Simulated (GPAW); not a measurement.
# Na2MoO4 (Fd-3m): the Na K absorption edge, part 2 of 2

Aim: the near-edge shape at the Na K edge of Na2MoO4 (Fd-3m), and what the core hole does to it.

GPAW 26.7.0; X-ray absorption from dipole matrix elements to empty bands, plane-wave PAW LDA.

So far. Step 2 (The field without a hole): The mesh shows a gap of 4.38 eV, so the hole is first treated in a charged cell, without the excited electron. Step 3 (Spectrum without a core hole, Na atom 3): Main maxima below 24 eV (height): 0.2 eV (0.20), 1.7 eV (0.39), 8.6 eV (1.28), 14.3 eV (2.49) and 21.6 eV (1.07). A K edge sees empty p states on the absorber.

## 5. Spectrum with FCH, Na atom 3

The holes are 6.4 Å apart. In GPAW the data set carries the hole's charge, so charge=0 means a charged cell and charge=-1 a neutral one. The excited electron is left out and a uniform background balances the charge. After the field has converged, empty bands are computed with the density fixed and the dipole matrix elements are summed.

xas.py reads:

```python
import numpy as np
from ase import Atoms
from ase.parallel import parprint, paropen
from gpaw import GPAW, PW, FermiDirac, Mixer, MixerDif, setup_paths
from gpaw.test import gen
setup_paths.insert(0, '.')
gen('Na', name='fch1s', xcname='LDA', corehole=(1, 0, 1), write_xml=True)
from gpaw.mpi import world
world.barrier()

atoms = Atoms('Mo2Na4O8',
    cell=[[0, 4.55443967, 4.55443967],
     [4.55443967, 0, 4.55443967],
     [4.55443967, 4.55443967, 0]],
    scaled_positions=[[0.75, 0.75, 0.75],
     [0.5, 0.5, 0.5],
     [0.125, 0.625, 0.125],
     [0.125, 0.125, 0.625],
     [0.625, 0.125, 0.125],
     [0.125, 0.125, 0.125],
     [0.86229, 0.86229, 0.41313],
     [0.38771, 0.83687, 0.38771],
     [0.86229, 0.86229, 0.86229],
     [0.83687, 0.38771, 0.38771],
     [0.86229, 0.41313, 0.86229],
     [0.38771, 0.38771, 0.83687],
     [0.41313, 0.86229, 0.86229],
     [0.38771, 0.38771, 0.38771]],
    pbc=True)
atoms.calc = calc = GPAW(legacy_gpaw=True, mode=PW(500), xc='LDA', setups={2: 'fch1s'},
    kpts={'size': (4, 4, 4), 'gamma': True}, occupations=FermiDirac(0.02),
    charge=0, mixer=Mixer(0.1, 5, 50), maxiter=150,
    convergence={'density': 0.0001}, txt='scf.txt')
energy = atoms.get_potential_energy() + calc.get_reference_energy()
ef = calc.get_fermi_level()
out = dict(energy=energy, fermi=ef, forces=atoms.get_forces().tolist())
parprint(f'all-electron energy {energy:.4f} eV, Fermi level {ef:.4f} eV')
ev = np.array([[calc.get_eigenvalues(k, s) for k in range(len(calc.get_ibz_k_points()))] for s in range(calc.get_number_of_spins())])
out['homo'], out['lumo'], out['counts'] = ev[ev < ef].max(), ev[ev > ef].min(), sorted(set((ev < ef).sum((0, 2)).tolist()))
out['filled'] = (ev[:, 0] < ef).sum(1).tolist()

from ase.units import Ha
from gpaw.xas import dipole_matrix_elements
nb = int(calc.get_number_of_electrons() / 2) + 125
top, nb = nb, nb + 8 + nb // 12
nscf = calc.fixed_density(kpts={'size': (4, 4, 4), 'gamma': True}, nbands=nb,
    convergence={'bands': top, 'eigenstates': 1e-5}, maxiter=60, txt='nscf.txt')
cell = atoms.cell.array
ops = [cell.T @ U.T @ np.linalg.inv(cell.T) for U in nscf.wfs.kd.symmetry.op_scc]
filled = [52]  # bands filled in the ground state, by spin
E = np.arange(-6, 34, 0.1)
fwhm = np.interp(E, [4, 25], [0.9, 3.5])
Y, X, zero, highest = 0, 0, 1e9, 1e9
for spin in range(nscf.get_number_of_spins()):
    wfs = nscf.wfs
    A = dipole_matrix_elements(wfs.setups[2])
    eps = np.zeros((wfs.kd.nibzkpts, nb))
    d = np.zeros((3, A.shape[1], wfs.kd.nibzkpts, nb), complex)
    for kpt in wfs.kpt_u:
        if kpt.s == spin and 2 in kpt.P_ani:
            eps[kpt.k] = kpt.eps_n * Ha
            d[:, :, kpt.k] = (kpt.weight * wfs.nspins / 2) ** 0.5 * np.inner(A, kpt.P_ani[2])
    world.sum(eps)
    world.sum(d)
    T = np.einsum('amkn,bmkn->abkn', d, d.conj()).real
    T = sum(np.einsum('ai,ijkn,bj->abkn', R, T, R) for R in ops) / len(ops)
    empty = np.ones_like(eps, bool) & (np.arange(nb) >= filled[spin])
    zero, highest = min(zero, eps[empty].min()), min(highest, eps[:, top - 1].min())
    lines = [(eps, T, empty)] if spin == 0 else lines + [(eps, T, empty)]
for eps, T, empty in lines:
    f = np.einsum('aakn->akn', T).reshape(3, -1)
    x = eps.ravel() - zero
    w = np.interp(x, E, fwhm) / 2.35482
    g = np.exp(-0.5 * ((E[:, None] - x) / w) ** 2) / (w * (2 * np.pi) ** 0.5)
    Y = Y + (f * empty.ravel()) @ g.T
    X = X + (f * ~empty.ravel()) @ g.T
out.update(E=E.round(2).tolist(), xas=Y.tolist(), xes=X.tolist(), zero=zero, valid=highest - zero, nk=len(eps), nb=nb)
for i in range(0, len(E), 10):
    parprint(f'{E[i]:7.2f}', *(f'{v:10.3e}' for v in Y[:, i]))
import json
with paropen('out.json', 'w') as f:
    json.dump(out, f)
```

Launch:

```
$ OMP_NUM_THREADS=1 mpirun -n 4 gpaw python xas.py
```

Numbers of over 12 decimals in the logs are rounded to 6 here.

What it wrote:

```text
Input parameters:
  convergence: {density: 0.0001}
  kpts: {gamma: True,
         size: (4, 4, 4)}
  maxiter: 150
  mixer: {backend: pulay,
          beta: 0.1,
          method: separate,
          nmaxold: 5,
          weight: 50}
  mode: {ecut: 500.0,
         name: pw}
  occupations: {fixmagmom: False,
                name: fermi-dirac,
                width: 0.02}
  setups: {2: fch1s}

Initialize ...

[... PAW data sets ...]

Reference energy: -252774.016319  # eV

Spin-paired calculation

[... convergence settings ...]
Symmetries present (total): 6
  [... symmetry matrices ...]

64 k-points: 4 x 4 x 4 Monkhorst-Pack grid + [1/8,1/8,1/8]
13 k-points in the irreducible part of the Brillouin zone
       k-points in crystal coordinates                weights
   0:     0.00000000    0.00000000    0.00000000          1/64
   1:     0.00000000    0.25000000    0.00000000          2/64
   2:     0.00000000    0.50000000    0.00000000          1/64
   3:     0.25000000    0.25000000    0.00000000          6/64
   4:     0.25000000    0.25000000    0.25000000          6/64
   5:     0.25000000    0.50000000    0.00000000          6/64
   6:     0.25000000    0.50000000    0.25000000          6/64
   7:     0.50000000    0.25000000   -0.25000000          6/64
   8:     0.50000000    0.25000000    0.25000000          6/64
   9:     0.50000000    0.25000000    0.50000000          6/64
          ...
  12:     0.50000000    0.50000000    0.50000000          3/64

Wave functions: Plane wave expansion
  Cutoff energy: 500.000 eV
  Number of coefficients (min, max): 4788, 4813
  Pulay-stress correction: 0.000000 eV/Ang^3 (de/decut=0.000000)
  Using FFTW library
  Wavefunction extrapolation:
    Improved wavefunction reuse through dual PAW basis

Occupation numbers: Fermi-Dirac:
  width: 0.0200  # eV

Eigensolver
   Davidson(niter=2)

Densities:
  Coarse grid: 35*35*35 grid
  Fine grid: 70*70*70 grid
  Total Charge: 1.000000

Density mixing:
  Method: separate
  Backend: pulay
  Linear mixing parameter: 0.1
  old densities: 5
  Width of damping distribution: 1.1
  Damping of long wavelength oscillations: 50

[... Hamiltonian set-up ...]
Number of atoms: 14
Number of atomic orbitals: 86
Number of bands in calculation: 67
Number of valence electrons: 104
Bands to converge: occupied

... initialized

Initializing position-dependent things.

Density initialized from atomic densities
Creating initial wave functions:
  67 bands from LCAO basis set

                            O
                      O
                       O Mo

                O          O
                   O
                  Mo O

         Na    O

             Na
              Na
       Na

Atomic positions and initial magnetic moments

Positions:
   0 Mo     6.831660    6.831660    6.831660    ( 0.0000,  0.0000,  0.0000)
   1 Mo     4.554440    4.554440    4.554440    ( 0.0000,  0.0000,  0.0000)
   2 Na     3.415830    1.138610    3.415830    ( 0.0000,  0.0000,  0.0000)
   3 Na     3.415830    3.415830    1.138610    ( 0.0000,  0.0000,  0.0000)
   4 Na     1.138610    3.415830    3.415830    ( 0.0000,  0.0000,  0.0000)
   5 Na     1.138610    1.138610    1.138610    ( 0.0000,  0.0000,  0.0000)
   6 O      5.808823    5.808823    7.854496    ( 0.0000,  0.0000,  0.0000)
[...]
11 O      5.577276    5.577276    3.531604    ( 0.0000,  0.0000,  0.0000)
  12 O      7.854496    5.808823    5.808823    ( 0.0000,  0.0000,  0.0000)
  13 O      3.531604    3.531604    3.531604    ( 0.0000,  0.0000,  0.0000)

Unit cell:
           periodic     x           y           z      points  spacing
  1. axis:    yes    0.000000    4.554440    4.554440    35     0.1503
  2. axis:    yes    4.554440    0.000000    4.554440    35     0.1503
  3. axis:    yes    4.554440    4.554440    0.000000    35     0.1503

  Lengths:   6.440950   6.440950   6.440950
  Angles:   60.000000  60.000000  60.000000

Effective grid spacing dv^(1/3) = 0.1639

iter:   1  -141.365054
iter:   2  -126.593349   -0.56  -0.92
iter:   3  -118.179211   -0.17  -1.06
iter:   4  -118.355662   -1.69  -1.43
iter:   5  -118.062464   -1.90  -1.38
iter:   6  -117.496088   -1.29  -1.58
iter:   7  -117.326253   -2.55  -2.03
iter:   8  -117.332850   -2.95  -2.29
iter:   9  -117.308824c  -2.84  -2.36
iter:  10  -117.304836c  -4.20  -2.80
iter:  11  -117.304363c  -4.09  -3.11
iter:  12  -117.304276c  -5.50  -3.32
iter:  13  -117.304126c  -5.58  -3.41
iter:  14  -117.304115c  -6.38  -3.76
iter:  15  -117.304112c  -6.65  -4.00
iter:  16  -117.304112c  -7.48c -4.24c

Converged after 16 iterations.

Dipole moment: (-2.466518, -3.782698, -2.466518) |e|*Ang

Energy contributions relative to reference atoms: (reference = -252774.016319)

Kinetic:         -1.868769
Potential:      -36.983847
External:        +0.000000
XC:             -77.068054
Entropy (-ST):   -0.000000
Local:           -1.383442
SIC:             +0.000000
--------------------------
Free energy:   -117.304112
Extrapolated:  -117.304112

Showing only first 2 kpts
 Kpt  Band  Eigenvalues  Occupancy
  0    50      1.12223    2.00000
  0    51      1.12227    2.00000
  0    52      5.46385    0.00000
  0    53      5.46386    0.00000

  1    50      1.09717    2.00000
  1    51      1.09723    2.00000
  1    52      5.48436    0.00000
[...]
Fermi level: 2.18281

Gap: 4.219 eV
Transition (v -> c):
  (s=0, k=0, n=51, [0.00, 0.00, 0.00]) -> (s=0, k=10, n=52, [0.50, 0.50, 0.00])
Direct/indirect transitions are different
Direct gap: 4.247 eV
Transition at: (s=0, k=10, n=51, [0.50, 0.50, 0.00])

Forces in eV/Ang:
  0 Mo   -0.65557    0.65557   -0.65557
  1 Mo    0.65557   -0.65557    0.65557
  2 Na    0.00000   -0.00000    0.00000
  3 Na   -0.00000    0.00000   -0.00000
  4 Na   -0.00000    0.00000   -0.00000
  5 Na   -0.00000    0.00000   -0.00000
  6 O    -0.74235    0.14790   -0.14790
[...]
11 O     0.74234   -0.14790    0.14790
 12 O    -0.14790    0.14790   -0.74235
 13 O     0.14790   -0.74234    0.14790
Scalar-relativistic atomic LDA calculation for Na (Sodium, Z=11)
Core hole in 1s state (1s occupation: 1.0)
450 radial gridpoints.
|------------------------------------------------|
|------------------------------------------------|
[... the atom generator's iteration count ...]

Energy contributions:
-------------------------
Kinetic:     +121.598735
XC:           -10.904363
Potential:   -232.518379
-------------------------
Total:       -121.824006

state      eigenvalue         ekin         rmax
-----------------------------------------------
1s^1.0 :   -41.898740    58.420191        0.092
2s^2.0 :    -3.051968     8.014323        0.573
2p^6.0 :    -2.078988     7.713186        0.480
3s^1.0 :    -0.412699     0.870779        2.410
3p^0.0 :    -0.267113     0.628259        2.891
-----------------------------------------------
(units: Bohr and Hartree)

Generating PAW setup
Kinetic energy of the core from tauc = 74.568592
Cutoffs:
rc(s)=2.270
rc(p)=2.300
rc(d)=2.340
rc(vbar)=2.330
rc(comp)=2.230
rc(nct)=2.340

Kinetic energy of the core states: 74.448837
Charge: 1.0
Core electrons: 3.0
Valence electrons: 7.0
Pseudo-core charge: 0.075315
Shape function alpha=2.011
Pseudo-electron charge 1.446913
state    eigenvalue         norm
--------------------------------
3s(1) :    -0.412699     1.033249
*s    :     0.587301
2p(6) :    -2.078988     0.056391
3p(0) :    -0.267113     0.997619
*d    :     0.000000
--------------------------------

Diagonalizing with gridspacing h=0.050

state   all-electron     PAW
-------------------------------
3s:      -0.412699    -0.412767
2p:      -2.078988    -2.079210
*d:                   -0.106617
*f:                   -0.023408
-------------------------------
all-electron energy -252891.3204 eV, Fermi level 2.1828 eV
[...]
31.00  5.000e-06  5.000e-06  5.000e-06
  32.00  5.506e-06  5.506e-06  5.506e-06
  33.00  5.759e-06  5.759e-06  5.759e-06
```

Wall time 2.2 min (4 MPI ranks of Arm Neoverse V2, shared host); peak memory 0.45 GiB.

The Na K spectrum, Na atom 3, full core hole (charged cell) (energy from the lowest empty level; intensity scaled to a mean of 1 over the first 20 eV):

| E (eV) | intensity |
| --- | --- |
| -2.0 | 0.00 |
| -1.5 | 0.00 |
| -1.0 | 0.00 |
| -0.5 | 0.04 |
| 0.0 | 0.20 |
| 0.5 | 0.26 |
| 1.0 | 0.34 |
| 1.5 | 0.65 |
| 2.0 | 0.60 |
| 2.5 | 0.39 |
| 3.0 | 0.28 |
| 3.5 | 0.53 |
| 4.0 | 1.12 |
| 4.5 | 1.45 |
| 5.0 | 1.74 |
| 5.5 | 1.89 |
| 6.0 | 1.73 |
| 6.5 | 1.65 |
| 7.0 | 1.61 |
| 7.5 | 1.67 |
| 8.0 | 1.61 |
| 8.5 | 1.28 |
| 9.0 | 0.99 |
| 9.5 | 0.89 |
| 10.0 | 0.89 |
| 10.5 | 1.00 |
| 11.0 | 1.27 |
| 11.5 | 1.62 |
| 12.0 | 1.91 |
| 12.5 | 2.02 |
| 13.0 | 1.89 |
| 13.5 | 1.53 |
| 14.0 | 1.11 |
| 14.5 | 0.78 |
| 15.0 | 0.58 |
| 15.5 | 0.49 |
| 16.0 | 0.45 |
| 16.5 | 0.44 |
| 17.0 | 0.42 |
| 17.5 | 0.42 |
| 18.0 | 0.42 |
| 18.5 | 0.45 |
| 19.0 | 0.50 |
| 19.5 | 0.56 |
| 20.0 | 0.62 |
| 20.5 | 0.66 |
| 21.0 | 0.67 |
| 21.5 | 0.64 |
| 22.0 | 0.57 |
| 22.5 | 0.50 |
| 23.0 | 0.43 |
| 23.5 | 0.38 |
| 24.0 | 0.34 |
| 24.5 | 0.32 |
| 25.0 | 0.30 |
| 25.5 | 0.29 |
| 26.0 | 0.29 |
| 26.5 | 0.29 |
| 27.0 | 0.29 |
| 27.5 | 0.30 |
| 28.0 | 0.31 |
| 28.5 | 0.32 |
| 29.0 | 0.34 |
| 29.5 | 0.36 |
| 30.0 | 0.38 |
| 30.5 | 0.40 |
| 31.0 | 0.43 |
| 31.5 | 0.45 |
| 32.0 | 0.47 |

Main maxima below 24 eV (height): 1.7 eV (0.68), 5.4 eV (1.90), 7.7 eV (1.68), 12.5 eV (2.02) and 20.8 eV (0.67). 

The hole costs E(hole) − E(ground) = 1071.00 eV, and the lowest empty level of the hole cell on the spectrum's mesh lies at 5.34 eV, which puts the zero at 1076.35 eV. One term is added: -11.92 eV, since the hole is spin-paired here and a spin-polarised one costs that much less in the free atom (computed apart). The photon energy is then 1064.42 eV. The tabulated edge of the element is 1070.8 eV. The functional and the charged cell's background leave an error in such absolute values: in the free atom LDA prices this hole 5.9 eV below PBE (computed apart), and PBE is itself good to a few eV.

## 6. Spectrum with HCH, Na atom 3

The holes are 6.4 Å apart. The data set carries half a charge, which charge=0 leaves uncompensated but for the background. Half a hole is Slater's transition state, a compromise that weakens the attraction. After the field has converged, empty bands are computed with the density fixed and the dipole matrix elements are summed.

Changed against the first core-hole run: core hole from full to half.

Edit xas.py of step 5 so:

```diff
@@ -6,3 +6,3 @@
 setup_paths.insert(0, '.')
-gen('Na', name='fch1s', xcname='LDA', corehole=(1, 0, 1), write_xml=True)
+gen('Na', name='hch1s', xcname='LDA', corehole=(1, 0, 0.5), write_xml=True)
 from gpaw.mpi import world
@@ -29,3 +29,3 @@
     pbc=True)
-atoms.calc = calc = GPAW(legacy_gpaw=True, mode=PW(500), xc='LDA', setups={2: 'fch1s'},
+atoms.calc = calc = GPAW(legacy_gpaw=True, mode=PW(500), xc='LDA', setups={2: 'hch1s'},
     kpts={'size': (4, 4, 4), 'gamma': True}, occupations=FermiDirac(0.02),
```

What it wrote:

```text
Input parameters:
  convergence: {density: 0.0001}
  kpts: {gamma: True,
         size: (4, 4, 4)}
  maxiter: 150
  mixer: {backend: pulay,
          beta: 0.1,
          method: separate,
          nmaxold: 5,
          weight: 50}
  mode: {ecut: 500.0,
         name: pw}
  occupations: {fixmagmom: False,
                name: fermi-dirac,
                width: 0.02}
  setups: {2: hch1s}

Initialize ...

[...]
*d    :     0.000000
--------------------------------

Diagonalizing with gridspacing h=0.050

state   all-electron     PAW
-------------------------------
3s:      -0.241617    -0.241654
2p:      -1.532724    -1.532972
*d:                   -0.027516
*f:                    0.022670
-------------------------------
all-electron energy -253440.0207 eV, Fermi level 2.2332 eV
[...]
32.00  5.483e-06  5.483e-06  5.483e-06
  33.00  5.856e-06  5.856e-06  5.856e-06
[key lines of the parts left out:]
Converged after 16 iterations.
Dipole moment: (-2.130943, -2.799470, -2.130943) |e|*Ang
Free energy:   -110.115753
Fermi level: 2.23325
```

Run time: 2.2 min. Hardware: 4 MPI ranks; peak memory 0.45 GiB; 8.9 min of CPU time.

| E (eV) | first run | this run |
| --- | --- | --- |
| -2.0 | 0.00 | 0.00 |
| -1.0 | 0.00 | 0.00 |
| 0.0 | 0.20 | 0.18 |
| 1.0 | 0.34 | 0.24 |
| 2.0 | 0.60 | 0.41 |
| 3.0 | 0.28 | 0.17 |
| 4.0 | 1.12 | 0.57 |
| 5.0 | 1.74 | 0.95 |
| 6.0 | 1.73 | 1.18 |
| 7.0 | 1.61 | 1.29 |
| 8.0 | 1.61 | 1.54 |
| 9.0 | 0.99 | 1.28 |
| 10.0 | 0.89 | 0.91 |
| 11.0 | 1.27 | 1.00 |
| 12.0 | 1.91 | 1.69 |
| 13.0 | 1.89 | 2.33 |
| 14.0 | 1.11 | 2.09 |
| 15.0 | 0.58 | 1.25 |
| 16.0 | 0.45 | 0.76 |
| 17.0 | 0.42 | 0.60 |
| 18.0 | 0.42 | 0.54 |
| 19.0 | 0.50 | 0.60 |
| 20.0 | 0.62 | 0.75 |
| 21.0 | 0.67 | 0.86 |
| 22.0 | 0.57 | 0.80 |
| 23.0 | 0.43 | 0.62 |
| 24.0 | 0.34 | 0.48 |
| 25.0 | 0.30 | 0.40 |
| 26.0 | 0.29 | 0.37 |
| 27.0 | 0.29 | 0.36 |
| 28.0 | 0.31 | 0.36 |
| 29.0 | 0.34 | 0.37 |
| 30.0 | 0.38 | 0.39 |
| 31.0 | 0.43 | 0.43 |
| 32.0 | 0.47 | 0.47 |

The scaled spectrum changes by 36 % r.m.s. The highest intensity below 16 eV goes from 12.5 eV (2.02) to 13.3 eV (2.38).

## 7. What the core hole does

Both curves are counted from their own zero, so only the shift of weight within the empty states shows.

| E (eV) | no hole | FCH |
| --- | --- | --- |
| -2.0 | 0.00 | 0.00 |
| -1.0 | 0.00 | 0.00 |
| 0.0 | 0.18 | 0.20 |
| 1.0 | 0.19 | 0.34 |
| 2.0 | 0.35 | 0.60 |
| 3.0 | 0.16 | 0.28 |
| 4.0 | 0.29 | 1.12 |
| 5.0 | 0.67 | 1.74 |
| 6.0 | 0.78 | 1.73 |
| 7.0 | 0.98 | 1.61 |
| 8.0 | 1.17 | 1.61 |
| 9.0 | 1.24 | 0.99 |
| 10.0 | 0.99 | 0.89 |
| 11.0 | 0.80 | 1.27 |
| 12.0 | 1.15 | 1.91 |
| 13.0 | 1.89 | 1.89 |
| 14.0 | 2.46 | 1.11 |
| 15.0 | 2.26 | 0.58 |
| 16.0 | 1.55 | 0.45 |
| 17.0 | 1.01 | 0.42 |
| 18.0 | 0.75 | 0.42 |
| 19.0 | 0.73 | 0.50 |
| 20.0 | 0.87 | 0.62 |
| 21.0 | 1.04 | 0.67 |
| 22.0 | 1.06 | 0.57 |
| 23.0 | 0.91 | 0.43 |
| 24.0 | 0.72 | 0.34 |
| 25.0 | 0.58 | 0.30 |
| 26.0 | 0.50 | 0.29 |
| 27.0 | 0.46 | 0.29 |
| 28.0 | 0.44 | 0.31 |
| 29.0 | 0.43 | 0.34 |
| 30.0 | 0.43 | 0.38 |
| 31.0 | 0.45 | 0.43 |
| 32.0 | 0.48 | 0.47 |

With each curve scaled to its own mean, the area from −2 to 6 eV with the hole is 5.2 against 2.3, and the centre of weight from −1 to 20 eV moves by -2.5 eV: the hole pulls the absorber's empty states down.

## 8. Outcome

| Item | Value |
| --- | --- |
| absorber and edge | Na K, atom 3 of the ground-state input (counted from 1) |
| surroundings | 6 O at 2.40 Å (octahedral, site symmetry -3m) |
| highest intensity below 16 eV | 12.5 eV above the zero, height 2.02 |
| photon energy of the zero, with the added terms | 1064.4 eV (raw 1076.3 eV; LDA puts this hole about 6 eV below PBE, itself good to a few eV) |

**Reading.** The Na K edge of atom 3, with 6 O at 2.40 Å (octahedral, site symmetry -3m), has its highest intensity of the first 16 eV at 12.5 eV above the zero, near 1077 eV in photon energy (LDA puts this hole about 6 eV below PBE, itself good to a few eV), 2.0 times the mean level of the first 20 eV (Gaussian full width 0.9 eV up to 4 eV, rising linearly to 3.5 eV at 25 eV). With each curve scaled to its own mean, the area from −2 to 6 eV with the hole is 5.2 against 2.3, and the centre of weight from −1 to 20 eV moves by -2.5 eV: the hole pulls the absorber's empty states down. Changing the core hole from full to half alters the shape by 36 % r.m.s., so the choice matters here. The holes are only 6.4 Å apart, so the shape is probably not converged with cell size; no larger cell was run here. The mesh is coarse (0.30 Å⁻¹ between points), so small maxima may be mesh ripples. The structure is a published determination, not relaxed.

[Banner, clock and machine lines of the logs are left out without a mark of their own.]

[Logs are printed without paths, hosts, clocks, repeated set-up lines and the standing remarks that a program may print on its own settings, such as how far it seeks lower states.]

[Hosts, paths, dates, database ids (printed as entryN), source tags and the programs' standing remarks are cut or masked in the printed files.]

[Lists of maxima count a maximum above −3 eV only where it reaches 4 % of the highest in the window and stands out from its surroundings by 2 % of it (1.5 % where it reaches 55 %); shoulders and weaker maxima are passed over, and of the rest the first, up to two pre-edge ones and the few strongest are named.]
